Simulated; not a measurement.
# MgO (Fm-3m): Sr_Mg, q = 0

Aim: the structure, spin and electronic states of Sr_Mg in MgO (Fm-3m) with charge 0. The model is a cell of 54 host atoms with 1 Mg taken out and 1 Sr put in.

Calculated with an electronic-structure code; plane-wave PAW DFT, r2SCAN; relaxation and single points of a defect supercell.

## 1. The structure

The cell holds 54 atoms: 26 Mg, 27 O and 1 Sr. Its edges and angles: a = 8.925 Å, b = 8.925 Å, c = 8.925 Å, α = 60.0°, β = 60.0°, γ = 60.0°. It derives from MgO (space group Fm-3m). Nearest the centre at fractional (0.667, 0.667, 0.333): Sr51 at 0.00 Å, O28 at 2.10 Å, O44 at 2.10 Å, O32 at 2.10 Å, O34 at 2.10 Å, O46 at 2.10 Å, O50 at 2.10 Å, Mg9 at 2.98 Å.

Coordinates:

```xyz
54
Lattice="0.0000 6.3112 6.3112 6.3112 0.0000 6.3112 6.3112 6.3112 0.0000" Properties=species:S:1:pos:R:3 pbc="T T T"
Mg    0.0000    0.0000    0.0000
O     2.1037    2.1037    2.1037
Mg    2.1037    2.1037    0.0000
O     4.2075    4.2075    2.1037
Mg    4.2075    4.2075    0.0000
O     6.3112    6.3112    2.1037
Mg    2.1037    0.0000    2.1037
O     4.2075    2.1037    4.2075
Mg    4.2075    2.1037    2.1037
O     6.3112    4.2075    4.2075
Mg    6.3112    4.2075    2.1037
O     8.4150    6.3112    4.2075
Mg    4.2075    0.0000    4.2075
O     6.3112    2.1037    6.3112
Mg    6.3112    2.1037    4.2075
O     8.4150    4.2075    6.3112
Mg    8.4150    4.2075    4.2075
O    10.5187    6.3112    6.3112
Mg    0.0000    2.1037    2.1037
O     2.1037    4.2075    4.2075
Mg    2.1037    4.2075    2.1037
O     4.2075    6.3112    4.2075
Mg    4.2075    6.3112    2.1037
O     6.3112    8.4150    4.2075
Mg    2.1037    2.1037    4.2075
O     4.2075    4.2075    6.3112
Mg    4.2075    4.2075    4.2075
O     6.3112    6.3112    6.3112
Mg    6.3112    6.3112    4.2075
O     8.4150    8.4150    6.3112
Mg    4.2075    2.1037    6.3112
O     6.3112    4.2075    8.4150
Mg    6.3112    4.2075    6.3112
O     8.4150    6.3112    8.4150
Mg    8.4150    6.3112    6.3112
O    10.5187    8.4150    8.4150
Mg    0.0000    4.2075    4.2075
O     2.1037    6.3112    6.3112
Mg    2.1037    6.3112    4.2075
O     4.2075    8.4150    6.3112
Mg    4.2075    8.4150    4.2075
O     6.3112   10.5187    6.3112
Mg    2.1037    4.2075    6.3112
O     4.2075    6.3112    8.4150
Mg    4.2075    6.3112    6.3112
O     6.3112    8.4150    8.4150
Mg    6.3112    8.4150    6.3112
O     8.4150   10.5187    8.4150
Mg    4.2075    4.2075    8.4150
O     6.3112    6.3112   10.5187
Sr    6.3112    6.3112    8.4150
O     8.4150    8.4150   10.5187
Mg    8.4150    8.4150    8.4150
O    10.5187   10.5187   10.5187
```

Known beforehand: the electronic dielectric constant, 3.24, and the static one, 10.37, from a response run on this crystal (DFPT, PBEsol) at that run's own cell.

The cell's shortest repeat is 8.9 Å.

## 2. Geometry, r2SCAN

Each atom starts 0.05 Å or so off its site in a random direction: a symmetric start keeps its symmetry, and would miss off-centre moves and Jahn–Teller distortions. Forces are taken at one point at (¼, ¼, ¼).

q0.relax/input.yaml reads:

```yaml
crystal:
  lattice:
    - [0.0, 2.10374764, 2.10374764]
    - [2.10374764, 0.0, 2.10374764]
    - [2.10374764, 2.10374764, 0.0]
  atoms:
    - { symbol: Mg, position: [0.0, 0.0, 0.0] }
    - { symbol: O, position: [0.5, 0.5, 0.5] }
  supercell: [3, 3, 3]
  defects: [{ substitution: { at: 50, symbol: Sr } }]
basis:
  ecutwfc: 500
  xc_grid: 2
hamiltonian:
  xc: r2scan
  pseudopotentials: { kind: paw, paw: { folder: soft_1 } }
kpoints:
  mp_grid: { grid: [1, 1, 1], shift: [0.25, 0.25, 0.25] }
scf:
  occupations: { method: fixed }
  max_iter: 60
output:
  forces: true
  charged_corrections: { epsilon: 3.24, static_epsilon: 10.37 }
relax:
  f_tol: 0.02
  max_steps: 80
  random_displacement: { amplitude: 0.05, seed: 2420 }
checkpoint:
  write: "../q0.relax.run"
  compress: false
  write_wavefunctions: true
  write_every: 100000
```

Started as:

```
dft run input.yaml --threads 4 --pin off --max-ram 7536MiB --backend cpu --events-out ev --progress --plain --runs-dir out
```

Numbers of over 12 decimals in the logs are rounded to 6 here.

Log:

```text
[... repeated set-up lines and file paths are left out, and long positions are rounded to six places ...]
Engine: dft, aarch64-unknown-linux-gnu
Pseudopotentials: kind: paw
Pseudopotential: Mg, paw, valence charge 10, recommended cutoff 500 eV (meta_gga), soft_1/Mg.paw
Pseudopotential: O, paw, valence charge 6, recommended cutoff 500 eV (meta_gga), soft_1/O.paw
Pseudopotential: Sr, paw, valence charge 10, recommended cutoff 500 eV (meta_gga), soft_1/Sr.paw
Functional definition: r2SCAN
  parameter k0 = 0.174
  parameter k1 = 0.065
  parameter a1 = 4.9479
  exchange = r2scan_x(k0 = k0, k1 = k1, a1 = a1)
  correlation = r2scan_c
Crystal: 54 atoms, lattice volume = 502.776 Å³
Basis set: ecut = 500 eV, 12675 PW (Γ), exchange–correlation on 144×144×144 points (8 copies of the dense FFT grid, shifted against one another)
Bands: 270, of which v1, the nominal top of the filled ones, is band 216 counted from 1 (215 counted from 0)
Symmetry: 1 space group operations
k-points: 1
Non-local potential: Mg, projectors of the file, l = 0: 3, l = 1: 2, l = 2: 1
Non-local potential: O, projectors of the file, l = 0: 2, l = 1: 2, l = 2: 1
Non-local potential: Sr, projectors of the file, l = 0: 3, l = 1: 2, l = 2: 2
PAW form: soft (Blöchl's): semilocal exchange-correlation on the pseudo side does not see the compensation charge
PAW frozen core: Mg, regenerated for the run's functional (the file was generated under x = pbe(κ = 0.804, μ = 0.219515), c = pbe(β = 0.066725))
PAW frozen core: O, regenerated for the run's functional (the file was generated under x = pbe(κ = 0.804, μ = 0.219515), c = pbe(β = 0.066725))
PAW frozen core: Sr, regenerated for the run's functional (the file was generated under x = pbe(κ = 0.804, μ = 0.219515), c = pbe(β = 0.066725))
PAW one-centre angular grid: Mg, 302 points (default); XC on 224 Gauss nodes
PAW one-centre angular grid: O, 302 points (default); XC on 160 Gauss nodes
PAW one-centre angular grid: Sr, 302 points (default); XC on 160 Gauss nodes
Initial density: superposition of atomic densities (chi_scale 0.1, normalization cell, long waves kept (reshape's long-wave potential 0.09 eV rms))
Initial wavefunctions: pseudopotential atomic-orbital guess
Functional: x = r2scan, c = r2scan; τ floored in thin density (d = 2e-4 eV/Å³)
SCF iter   1: F=—  HF=-69067.534884 eV  |F-HF|=—  |Δ(HF+E_count)|=         —  Δρ=8.03e-2  dr2=2.32e1  dr2_τ=2.44e0  ethr=3.10e-3  ⟨swp⟩=7.0  Hψ=895  notcnv=0  defer=49
preconditioner: auto → Resta (q_TF=auto, 2.660 Å⁻¹)  ε∞=3.0  [insulator: Δε(μ)=5.101 eV  Ē_g=17.274 eV  n_scr=168 (ndim 8)  ℏωp=24.7 eV  f_vac=0.000  ε∞_Penn≈3.0]
SCF iter   2: F=—  HF=-69072.939011 eV  |F-HF|=—  |Δ(HF+E_count)|=    5.40e0  Δρ=4.09e-2  dr2=6.53e0  dr2_τ=2.76e-1  ethr=3.10e-3  ⟨swp⟩=3.0  Hψ=487  notcnv=0  defer=52
SCF iter   3: F=—  HF=-69076.107296 eV  |F-HF|=—  |Δ(HF+E_count)|=    3.17e0  Δρ=1.04e-2  dr2=3.18e-1  dr2_τ=4.67e-2  ethr=1.51e-3  ⟨swp⟩=3.0  Hψ=406  notcnv=0  defer=52
SCF iter   4: F=—  HF=-69076.283162 eV  |F-HF|=—  |Δ(HF+E_count)|=   1.76e-1  Δρ=3.92e-3  dr2=5.89e-2  dr2_τ=7.93e-3  ethr=7.36e-5  ⟨swp⟩=3.0  Hψ=336  notcnv=0  defer=52
SCF iter   5: F=—  HF=-69076.282532 eV  |F-HF|=—  |Δ(HF+E_count)|=   6.30e-4  Δρ=8.75e-4  dr2=2.25e-3  dr2_τ=2.24e-4  ethr=1.36e-5  ⟨swp⟩=2.0  Hψ=397  notcnv=0  defer=52
SCF iter   6: F=—  HF=-69076.285198 eV  |F-HF|=—  |Δ(HF+E_count)|=   2.67e-3  Δρ=2.65e-4  dr2=2.40e-4  dr2_τ=3.32e-5  ethr=5.21e-7  ⟨swp⟩=2.0  Hψ=335  notcnv=0  defer=52
SCF iter   7: F=—  HF=-69076.285232 eV  |F-HF|=—  |Δ(HF+E_count)|=   3.44e-5  Δρ=7.93e-5  dr2=1.71e-5  dr2_τ=3.01e-6  ethr=5.55e-8  ⟨swp⟩=2.0  Hψ=333  notcnv=0  defer=52
SCF iter   8: F=-69076.285241 eV  HF=-69076.285241 eV  |F-HF|=2.33e-7  |Δ(HF+E_count)|=   9.03e-6  Δρ=1.47e-5  dr2=6.34e-7  dr2_τ=1.14e-7  ethr=2.31e-9  ⟨swp⟩=4.0  Hψ=818  notcnv=0
SCF 1 converged in 8 iterations: F = -69076.285241 eV  dr2 = 6.34e-7
  greatest PAW one-centre occupation: 1.000 electrons in one spin orbital (limit 2), on the Mg atom at site 24 (counted from 0), in its partial waves of l = 0
relax step   1: F+E_penalty+E_count = -69076.28524141 eV  Δ(F+E_penalty+E_count) = +0.000e0 eV  max|allowed force component| = 5.431e0 eV/Å  Δτ_max = 0.0000 Å  (8 SCF iters, dr2 threshold 1.00e-5 eV, accepted)
[... the SCF cycles and remarks between the steps are left out from here to the last step ...]
relax step   2: F+E_penalty+E_count = -69079.00089069 eV  Δ(F+E_penalty+E_count) = -2.716e0 eV  max|allowed force component| = 9.614e-1 eV/Å  Δτ_max = 0.1902 Å  (6 SCF iters, dr2 threshold 1.00e-4 eV, accepted)
relax step   3: F+E_penalty+E_count = -69079.43482314 eV  Δ(F+E_penalty+E_count) = -4.339e-1 eV  max|allowed force component| = 6.618e-2 eV/Å  Δτ_max = 0.0666 Å  (6 SCF iters, dr2 threshold 5.78e-5 eV, accepted)
SCF iter   1: F=—  HF=-69079.437043 eV  |F-HF|=—  |Δ(HF+E_count)|=         —  Δρ=6.36e-4  dr2=1.46e-3  dr2_τ=8.60e-3  ethr=3.80e-6  ⟨swp⟩=6.0  Hψ=484  notcnv=0  defer=52
SCF iter   2: F=—  HF=-69079.437117 eV  |F-HF|=—  |Δ(HF+E_count)|=   7.42e-5  Δρ=3.51e-4  dr2=4.27e-4  dr2_τ=2.88e-5  ethr=3.38e-7  ⟨swp⟩=2.0  Hψ=377  notcnv=0  defer=52
SCF iter   3: F=—  HF=-69079.437188 eV  |F-HF|=—  |Δ(HF+E_count)|=   7.08e-5  Δρ=8.24e-5  dr2=2.01e-5  dr2_τ=4.35e-6  ethr=9.87e-8  ⟨swp⟩=2.0  Hψ=437  notcnv=0  defer=51
SCF iter   4: F=—  HF=-69079.437772 eV  |F-HF|=—  |Δ(HF+E_count)|=   5.84e-4  Δρ=3.07e-5  dr2=2.20e-6  dr2_τ=2.82e-7  ethr=4.65e-9  ⟨swp⟩=2.0  Hψ=332  notcnv=0  defer=51
SCF iter   5: F=—  HF=-69079.437773 eV  |F-HF|=—  |Δ(HF+E_count)|=   1.52e-6  Δρ=9.31e-6  dr2=2.90e-7  dr2_τ=3.70e-8  ethr=5.09e-10  ⟨swp⟩=2.0  Hψ=332  notcnv=0  defer=51
SCF iter   6: F=-69079.437773 eV  HF=-69079.437773 eV  |F-HF|=3.65e-9  |Δ(HF+E_count)|=   9.26e-8  Δρ=2.18e-6  dr2=1.52e-8  dr2_τ=1.96e-9  ethr=2.31e-11  ⟨swp⟩=5.0  Hψ=819  notcnv=0
SCF 4 converged in 6 iterations: F = -69079.437773 eV  dr2 = 1.52e-8
relax step   4: F+E_penalty+E_count = -69079.43777325 eV  Δ(F+E_penalty+E_count) = -2.950e-3 eV  max|allowed force component| = 1.184e-2 eV/Å  Δτ_max = 0.0055 Å  (6 SCF iters, accepted)
NSCF: frozen V_eff on 1 k-points
the band table was solved once a step of the walk had ended and its energy, with any forces and stress, was formed, with the checks that follow a solve (1163 applications of the Hamiltonian). They found nothing against the state; [...]
iter 1 solved again at ethr=3.46e-12 eV; its pass at ethr=3.10e-3 eV (dr2=1.49e-8 eV) is discarded
SCF iter   1: F=—  HF=-69079.437773 eV  |F-HF|=—  |Δ(HF+E_count)|=         —  Δρ=2.17e-6  dr2=1.52e-8  dr2_τ=1.95e-9  ethr=3.46e-12  ⟨swp⟩=1.0  Hψ=751  notcnv=0
SCF iter   2: F=-69079.437773 eV  HF=-69079.437773 eV  |F-HF|=1.38e-9  |Δ(HF+E_count)|=   1.21e-9  Δρ=7.77e-7  dr2=1.99e-9  dr2_τ=3.52e-10  ethr=3.46e-12  ⟨swp⟩=3.0  Hψ=602  notcnv=0
SCF 5 converged in 2 iterations: F = -69079.437773 eV  dr2 = 1.99e-9
NSCF: frozen V_eff on 1 k-points
the band table was solved once a step of the walk had ended and its energy, with any forces and stress, was formed, with the checks that follow a solve (804 applications of the Hamiltonian). They found nothing against the state; [...]
SCF converged after 2 iterations
Free energy (F): -69079.437773 eV
Harris-Foulkes:  -69079.437773 eV  (|F-HF|=1.38e-9)
Internal energy: -69079.437773 eV  (E = F + TS)
E sigma→0 (E₀):  -69079.437773 eV
Fermi energy:    8.081874 eV
--- Per-component energies (eV) ---
  E_band       = -8034.377427
  E_kinetic    = 6793.825805
  E_local      = -44776.555681  (includes V_loc(G=0)·N_el)
  E_nonlocal   = 6702.252913
  E_hartree    = 14873.687153
  E_xc         = -2812.792124
  E_vxc        = -3983.599771  (∫ρ·V_xc dr)
  E_paw        = -15077.270514  (= ΣΔE_a)
  E_vpaw       = -2769.188245  (= ΣTr[D̂ρ^β])
  E_aug_tail   = 0.007281  (compensation charges beyond the density's cutoff)
  E_vtau       = 251.506181  (kinetic-family band-sum trace: ∫τ·v_τ [+ j·A + Jᵃ·Aᵃ] dr)
  E_ewald      = -34780.902750
  E_core_change = -1.689856  (= ΣΔE_core)
  E_smearing   = -0.000000  (= −TS)
  E_closure    = -0.000000  (closes the sum)
  Σ components = -69079.437773   (vs F -69079.437773, Δ=0.00e0)
--- Forces (eV/Å), atoms counted from 1 ---
  atom   1  Mg     0.00354775     0.00259973     0.00140548
  atom   2  O     -0.00032173    -0.00062505     0.00002520
  [... 25 atoms left out ...]
  atom  28  O     -0.00096054    -0.00120797     0.00928220
  [... 3 atoms left out ...]
  atom  32  O      0.00299138     0.01185598    -0.00292357
  [... 1 atom left out ...]
  atom  34  O     -0.00863162    -0.00312332     0.00002836
  atom  35  Mg    -0.00001091    -0.00158885    -0.00021192
  [... 8 atoms left out ...]
  atom  44  O      0.00880615     0.00502451    -0.00030847
  [... 1 atom left out ...]
  atom  46  O     -0.00361646    -0.00965151     0.00232021
  atom  47  Mg    -0.00128109     0.00053698    -0.00017159
  [... 2 atoms left out ...]
  atom  50  O     -0.00018657     0.00138869    -0.00862303
  atom  51  Sr    -0.00037510     0.00079969     0.00087241
  [... 1 atom left out ...]
  atom  53  Mg     0.00009187     0.00039333     0.00223366
  [... 1 atom left out ...]
  max |Σ_I F_I| component: 7.47e-3 eV/Å
--- Band table (eV) ---
  k-point 0: bands = ["-66.9469", "-66.9452", "-66.9445", "-66.9443", [... 262 left out ...] "21.7566", "21.7656", "21.8271", "21.8932"]
--- Relaxed structure (4 steps of the walk, 4 accepted, 0 SCFs on fresh bases) ---
  F+E_penalty+E_count = -69079.43777325 eV   max|allowed force component| = 1.184e-2 eV/Å
  atoms:
    - { symbol: Mg, position: [0.002340, 0.002432, -0.002339] }
    - { symbol: O, position: [0.166769, 0.166905, 0.166510] }
    [... 25 atoms left out ...]
    - { symbol: O, position: [0.486408, 0.486529, 0.513826] }
    [... 3 atoms left out ...]
    - { symbol: O, position: [0.486465, 0.847495, 0.152772] }
    [... 1 atom left out ...]
    - { symbol: O, position: [0.486281, 0.847252, 0.513643] }
    - { symbol: Mg, position: [0.328536, 0.666898, 0.671532] }
    [... 8 atoms left out ...]
    - { symbol: O, position: [0.847306, 0.486597, 0.152798] }
    [... 1 atom left out ...]
    - { symbol: O, position: [0.847105, 0.486383, 0.513669] }
    - { symbol: Mg, position: [0.666770, 0.328660, 0.671532] }
    [... 2 atoms left out ...]
    - { symbol: O, position: [0.847143, 0.847311, 0.152664] }
    - { symbol: Sr, position: [0.666769, 0.666917, 0.333231] }
    [... 1 atom left out ...]
    - { symbol: Mg, position: [0.666753, 0.666854, 0.671550] }
    [... 1 atom left out ...]
```

Wall time 46 s (4 threads of Arm Neoverse V2, shared host); peak memory 1.5 GiB; 2.9 min of CPU time.

The steps of the relaxation:

```csv
step,energy less that of the first step (eV),largest force component (eV/Å)
1,0.0000,5.4310
2,-2.7156,0.9614
3,-3.1496,0.0662
4,-3.1525,0.0118
```

The atoms that moved most (Å, from the sites as typed, ahead of the random displacement, the mean shift of all atoms taken out):

```csv
atom,dx,dy,dz,length
O32,0.001,-0.173,0.002,0.173
O28,0.001,0.001,-0.173,0.173
O44,-0.173,0.000,0.001,0.173
O46,-0.001,0.173,-0.001,0.173
O34,0.173,-0.001,-0.001,0.173
O50,-0.001,-0.001,0.173,0.173
Mg21,0.031,-0.031,0.000,0.044
Mg37,0.000,-0.031,0.031,0.044
```

The largest force component ends at 0.0118 eV/Å, within the tolerance of 0.02 eV/Å. The energy fell by 3.15 eV, counted from the randomly displaced start.

Neighbours of Sr51 at the end:

```csv
atom,distance (Å)
O34,2.277
O28,2.277
O44,2.277
O32,2.277
O50,2.277
O46,2.277
Mg49,3.019
Mg33,3.019
Mg45,3.019
Mg39,3.019
Mg35,3.019
Mg15,3.019
Mg21,3.019
Mg47,3.019
Mg53,3.019
Mg13,3.019
```

(Part 1 of 2 ends here.)

[Logs are printed without paths, hosts, clocks, repeated set-up lines and the standing remarks that a program may print on its own settings, such as how far it seeks lower states.]

[Hosts, paths, dates, database ids (printed as entryN), source tags and the programs' standing remarks are cut or masked in the printed files.]

[A defect's name tells the site on which it was built; relaxed atoms can leave that site.]

[For some hosts the program warned that the k-mesh of the response run may be too coarse for force constants and the static dielectric constant; such warnings are not shown here.]
